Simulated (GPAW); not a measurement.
**Dielectric function and optical constants of CdS (Greenockite)**

Aim: the dielectric function of CdS (Greenockite), and the optical constants that follow from it. The cell comes from an older database entry, whose edges can differ from later determinations, mostly by under a per cent.

Main program and level: GPAW 26.7.0; DFT, PBE, plane-wave PAW (GPAW data sets), scalar-relativistic, RPA, optical limit.

The database entry behind the starting cell differs from later determinations by our own check (about 0.35 % long), so it need not match the best structure at ambient conditions.

## (1) The starting structure

The structure is hexagonal, space group P6_3mc (No. 186). Conventional cell: a = 4.150 Å, b = 4.150 Å, c = 6.737 Å, α = 90.00°, β = 90.00°, γ = 120.00°. Cd has 4 S at 2.53 to 2.54 Å nearest. Nearest to S lie 4 Cd at 2.53 to 2.54 Å. Farther neighbours and most contacts between anions are not listed.

Coordinates:

```
Cd S
1.0
     4.15000    0.00000    0.00000
    -2.07500    3.59401    0.00000
     0.00000    0.00000    6.73700
Cd S
2 2
Cartesian
  2.0750 1.1980 3.3685
  0.0000 2.3960 0.0000
  2.0750 1.1980 5.8949
  0.0000 2.3960 2.5264
```

## (2) Dielectric function, RPA

Local fields let the induced charge screen the field inside the cell, which as a rule lowers ε, most along directions where the density is uneven.

df.py

```python
from gpaw.response.df import DielectricFunction

df = DielectricFunction('full.gpw', frequencies={'type': 'nonlinear', 'domega0': 0.03, 'omega2': 8},
                        ecut=50,
                        eta=0.15,
                        nbands=64,
                        txt='df.txt')
for direction in ['x', 'z']:
    df.get_dielectric_function(xc='RPA', direction=direction, filename=f'df_{direction}.csv')
```

Run with:

```sh
OMP_NUM_THREADS=1 python df.py
```

Numbers of over 12 decimals in the logs are rounded to 6 here.

What it wrote:

```text
Using integrator: PointIntegrator
NonLinearFrequencyDescriptor(from 0.000 to 44.193 eV, 449 points)
Nonperiodic BCs:  [False False False]
Using integrator: PointIntegrator
NonLinearFrequencyDescriptor(from 0.000 to 44.193 eV, 449 points)
Nonperiodic BCs:  [False False False]

Calculating chi0 body with:
    Ground state adapter containing:
    Number of spins: 1
    Number of kpoints: 405
    Number of irreducible kpoints: 50
    Number of completely occupied states: 18
    Number of partially occupied states: 18

    Linear response parametrization:
    q_c: [0.0, 0.0, 0.0]
    Number of frequency points: 449
    Planewave cutoff: 50.0
    Number of bands: 64
    Number of planewaves: 97
    Broadening (eta): 0.15

Integrating chi0 body.

Symmetries of q_c:
    Direct symmetries (Uq -> q): 6
    Indirect symmetries (TUq -> q): 6
In total 12 allowed symmetries.

50 groups of equivalent kpoints. 87.654321% reduction.

Integral kind: spectral function

Calculating chi0 optical extensions with:
    Ground state adapter containing:
    Number of spins: 1
    Number of kpoints: 405
    Number of irreducible kpoints: 50
    Number of completely occupied states: 18
    Number of partially occupied states: 18

    Linear response parametrization:
    Number of frequency points: 449
    Planewave cutoff: 50.0
    Number of bands: 64
    Number of planewaves: 97
    Broadening (eta): 0.15
Integrating chi0 head and wings.

Symmetries of q_c:
    Direct symmetries (Uq -> q): 6
    Indirect symmetries (TUq -> q): 6
In total 12 allowed symmetries.

50 groups of equivalent kpoints. 87.654321% reduction.

Integral kind: spectral function wings
```

The job ended after 41 s (1 thread of Arm Neoverse V1, shared host; peak memory 0.44 GiB).

Read-outs, printed or worked out from the files:

* electronic dielectric constant ε∞, mean over x, y and z (by symmetry where fewer were run): 5.801
* main peak of Im epsilon, first axis: 4.144 eV

The Im ε has structure finer than the step of the table below, so its rows give means over 0.5 eV, whole bins alone (the curve runs from 0 to 14.0 eV). Peaks (eV: height): E ∥ x 1.95: 2.19, 3.38: 3.52, 4.16: 5.95, 5.12: 5.86, 5.66: 5.28, 6.55: 5.36, 7.91: 5.26; E ∥ z 1.99: 2.78, 3.26: 3.15, 4.65: 8.50, 6.87: 5.68, 8.03: 5.88.

Values under the direct gap are tails of Lorentzian lines. Im ε against photon energy; means over each step:

```
photon energy (eV)  E ∥ x   E ∥ z
               0.5  0.103  0.0974
               1.0  0.770   0.702
               1.5  0.760   0.855
               2.0   1.58    1.88
               2.5   1.79    1.54
               3.0   2.05    2.30
               3.5   2.99    2.54
               4.0   4.63    4.09
               4.5   5.00    6.74
               5.0   5.64    6.64
               5.5   4.76    4.50
               6.0   4.46    4.16
               6.5   5.27    4.48
               7.0   4.62    5.22
               7.5   4.39    4.09
               8.0   4.95    5.39
               8.5   3.69    3.77
               9.0   2.84    2.78
               9.5   2.30    2.13
              10.0   2.08    2.04
              10.5   1.59    1.78
              11.0   1.59    1.55
              11.5   1.47    1.39
              12.0   1.19    1.00
              12.5   1.08    1.01
              13.0  0.954   0.988
              13.5  0.825   0.862
```

Table of Re ε by photon energy:

```
photon energy (eV)    E ∥ x   E ∥ z
               0.0     5.77    5.86
               0.5     5.90    5.99
               1.0     6.48    6.57
               1.5     5.90    5.94
               2.0     5.48    5.79
               2.5     5.81    6.37
               3.0     6.35    6.41
               3.5     5.56    5.50
               4.0     7.13    7.88
               4.5     4.45    6.91
               5.0     3.71    2.35
               5.5     3.22    2.12
               6.0     2.58    1.76
               6.5     2.06    2.56
               7.0    0.990   0.880
               7.5     1.03    1.03
               8.0   0.0130   0.349
               8.5    -1.08   -1.31
               9.0   -0.885   -1.09
               9.5   -0.778  -0.664
              10.0   -0.555  -0.302
              10.5   -0.509  -0.681
              11.0   -0.200  -0.202
              11.5   -0.332  -0.509
              12.0   -0.268  -0.220
              12.5   -0.103  0.0277
              13.0  -0.0609  0.0896
              13.5   0.0868   0.161
```

The loss function −Im 1/ε at q → 0 has structure finer than the step of the table below, so its rows give means over 0.5 eV, whole bins alone (the curve runs from 0 to 14.0 eV). Peaks (eV: height): E ∥ x 13.51: 1.22; E ∥ z 13.43: 1.16.

Values under the direct gap are tails of Lorentzian lines. Loss function −Im 1/ε at q → 0 against energy loss; means over each step:

```
energy loss (eV)    E ∥ x    E ∥ z
             0.5  0.00289  0.00266
             1.0   0.0196   0.0166
             1.5   0.0214   0.0233
             2.0   0.0416   0.0484
             2.5   0.0465   0.0386
             3.0   0.0449   0.0489
             3.5   0.0667   0.0613
             4.0   0.0696   0.0578
             4.5    0.109   0.0777
             5.0    0.127    0.137
             5.5    0.159    0.189
             6.0    0.169    0.196
             6.5    0.164    0.168
             7.0    0.207    0.184
             7.5    0.215    0.229
             8.0    0.199    0.178
             8.5    0.257    0.243
             9.0    0.325    0.315
             9.5    0.398    0.423
            10.0    0.448    0.472
            10.5    0.578    0.508
            11.0    0.620    0.626
            11.5    0.654    0.647
            12.0    0.805    0.948
            12.5    0.920    0.986
            13.0     1.05     1.01
            13.5     1.19     1.11
```

The reflectivity at normal incidence has structure finer than the step of the table below, so its rows give means over 0.25 eV, whole bins alone (the curve runs from 0 to 14.0 eV). Peaks (eV: height): E ∥ x 4.112: 27.4, 5.173: 26.9, 5.665: 25.3, 6.765: 27.5, 8.454: 34.8, 10.235: 30.0, 11.556: 24.3; E ∥ z 1.912: 21.6, 3.179: 22.0, 4.654: 33.2, 7.041: 29.1, 8.208: 37.4, 10.591: 30.5, 11.633: 28.5.

Reflectivity at normal incidence against photon energy; means over each step:

```
photon energy (eV)  E ∥ x (%)  E ∥ z (%)
              0.25       17.1       17.4
              0.50       17.4       17.7
              0.75       18.0       18.2
              1.00       19.1       19.3
              1.25       17.4       18.3
              1.50       17.5       17.7
              1.75       19.8       20.2
              2.00       18.2       19.5
              2.25       18.6       17.1
              2.50       19.0       19.4
              2.75       18.6       19.5
              3.00       20.1       20.5
              3.25       22.0       21.4
              3.50       20.6       19.4
              3.75       21.5       21.6
              4.00       26.5       26.7
              4.25       25.5       25.5
              4.50       23.6       30.4
              4.75       24.8       31.8
              5.00       26.2       30.4
              5.25       24.8       27.3
              5.50       22.4       22.6
              5.75       23.5       22.6
              6.00       21.7       21.7
              6.25       23.4       19.9
              6.50       26.0       21.8
              6.75       27.2       25.7
              7.00       25.4       28.7
              7.25       24.5       26.4
              7.50       24.6       22.9
              7.75       25.9       24.2
              8.00       31.3       32.1
              8.25       33.7       36.9
              8.50       34.0       36.0
              8.75       32.3       34.5
              9.00       31.8       34.4
              9.25       30.5       33.0
              9.50       30.5       29.6
              9.75       27.2       27.0
             10.00       27.7       24.5
             10.25       29.4       27.0
             10.50       27.1       29.5
             10.75       22.3       26.6
             11.00       21.7       22.0
             11.25       22.7       24.7
             11.50       23.9       28.0
             11.75       24.0       27.5
             12.00       23.2       23.0
             12.25       21.0       18.4
             12.50       19.7       16.7
             12.75       19.4       16.5
             13.00       18.9       15.4
             13.25       17.6       16.0
             13.50       15.0       13.2
             13.75       12.5       10.6
```

The Im ε, E ∥ x has structure finer than the step of the table below, so its rows give means over 0.5 eV, whole bins alone (the curve runs from 0 to 14.0 eV). Peaks (eV: height): without local fields 1.91: 2.20, 3.38: 3.72, 4.11: 6.51, 5.12: 6.74, 5.61: 6.51, 6.49: 8.11; with local fields 1.95: 2.19, 3.38: 3.52, 4.16: 5.95, 5.12: 5.86, 5.66: 5.28, 6.55: 5.36, 7.91: 5.26.

Values under the direct gap are tails of Lorentzian lines. Table of Im ε, E ∥ x by photon energy; means over each step:

```
photon energy (eV)  without local fields  with local fields
               0.5                 0.105              0.103
               1.0                 0.768              0.770
               1.5                 0.767              0.760
               2.0                  1.60               1.58
               2.5                  1.83               1.79
               3.0                  2.17               2.05
               3.5                  3.18               2.99
               4.0                  5.17               4.63
               4.5                  5.49               5.00
               5.0                  6.44               5.64
               5.5                  5.75               4.76
               6.0                  6.06               4.46
               6.5                  7.91               5.27
               7.0                  6.86               4.62
               7.5                  6.74               4.39
               8.0                  5.94               4.95
               8.5                  3.74               3.69
               9.0                  2.89               2.84
               9.5                  2.32               2.30
              10.0                  2.08               2.08
              10.5                  1.64               1.59
              11.0                  1.72               1.59
              11.5                  1.38               1.47
              12.0                  1.05               1.19
              12.5                  1.02               1.08
              13.0                 0.950              0.954
              13.5                 0.862              0.825
```

Optical constants at common wavelengths, from n + ik = √ε:

```
wavelength (nm)   n x    k x  R (%) x   1/α x   n z    k z  R (%) z   1/α z
           1550  2.48  0.050     18.2  2.5 µm  2.50  0.045     18.4  2.7 µm
           1064  2.48  0.288     18.7  293 nm  2.56  0.260     19.7  326 nm
            633  2.44  0.440     18.8  115 nm  2.57  0.523     21.1   96 nm
            532  2.55  0.301     19.6  140 nm  2.44  0.224     17.9  189 nm
            450  2.47  0.315     18.6  114 nm  2.53  0.354     19.6  101 nm
            308  2.80  0.950     27.0   26 nm  2.90  0.901     27.6   27 nm
            193  2.01  1.319     25.6   12 nm  1.94  1.103     21.3   14 nm
```

Below the direct gap, k and the depth come from the tails of the Lorentzian lines, not from transitions.

Rows near the edge hang on the gap, which this functional as a rule makes too small, and phonon-assisted absorption is left out.

## (3) Results

| Quantity | Value |
| --- | --- |
| electronic dielectric constant ε∞, mean over x, y and z (by symmetry where fewer were run) (RPA) | 5.80 |
| main peak of Im epsilon, first axis | 4.14 eV |

**Reading.** At this level (PBE, RPA) CdS has a mean ε∞ = 5.80 and n = 2.49 at 1550 nm (E ∥ x), and Im ε peaks at 4.1 eV (E ∥ x). Local fields change the static value along x from 6.41 to 5.77 (-10 %). Distinct maxima of Im ε, read by a parabola through the highest points, lie at 4.14 eV (6.0), 5.11 eV (5.9), 5.64 eV (5.3) and 6.53 eV (5.4) for E ∥ x. The static values by axis are 5.77 (x), 5.86 (z). Excitons and phonon-assisted transitions are missing; PBE gaps are as a rule too small, which pulls the onset down and ε∞ up. The sum runs over mesh points, so small or evenly spaced maxima can still be ripples of the mesh. In this version of GPAW the matrix elements of the optical limit are incomplete, which can lower ε − 1 by up to a tenth where first-row anions or d states rule, and shift it by more in d metals.

[Machine, clock and banner lines and Python warnings are left out of the logs.]

[Logs are printed without paths, hosts, clocks, repeated set-up lines and the standing remarks that a program may print on its own settings, such as how far it seeks lower states.]

[Hosts, paths, dates, database ids (printed as entryN), source tags and the programs' standing remarks are cut or masked in the printed files.]
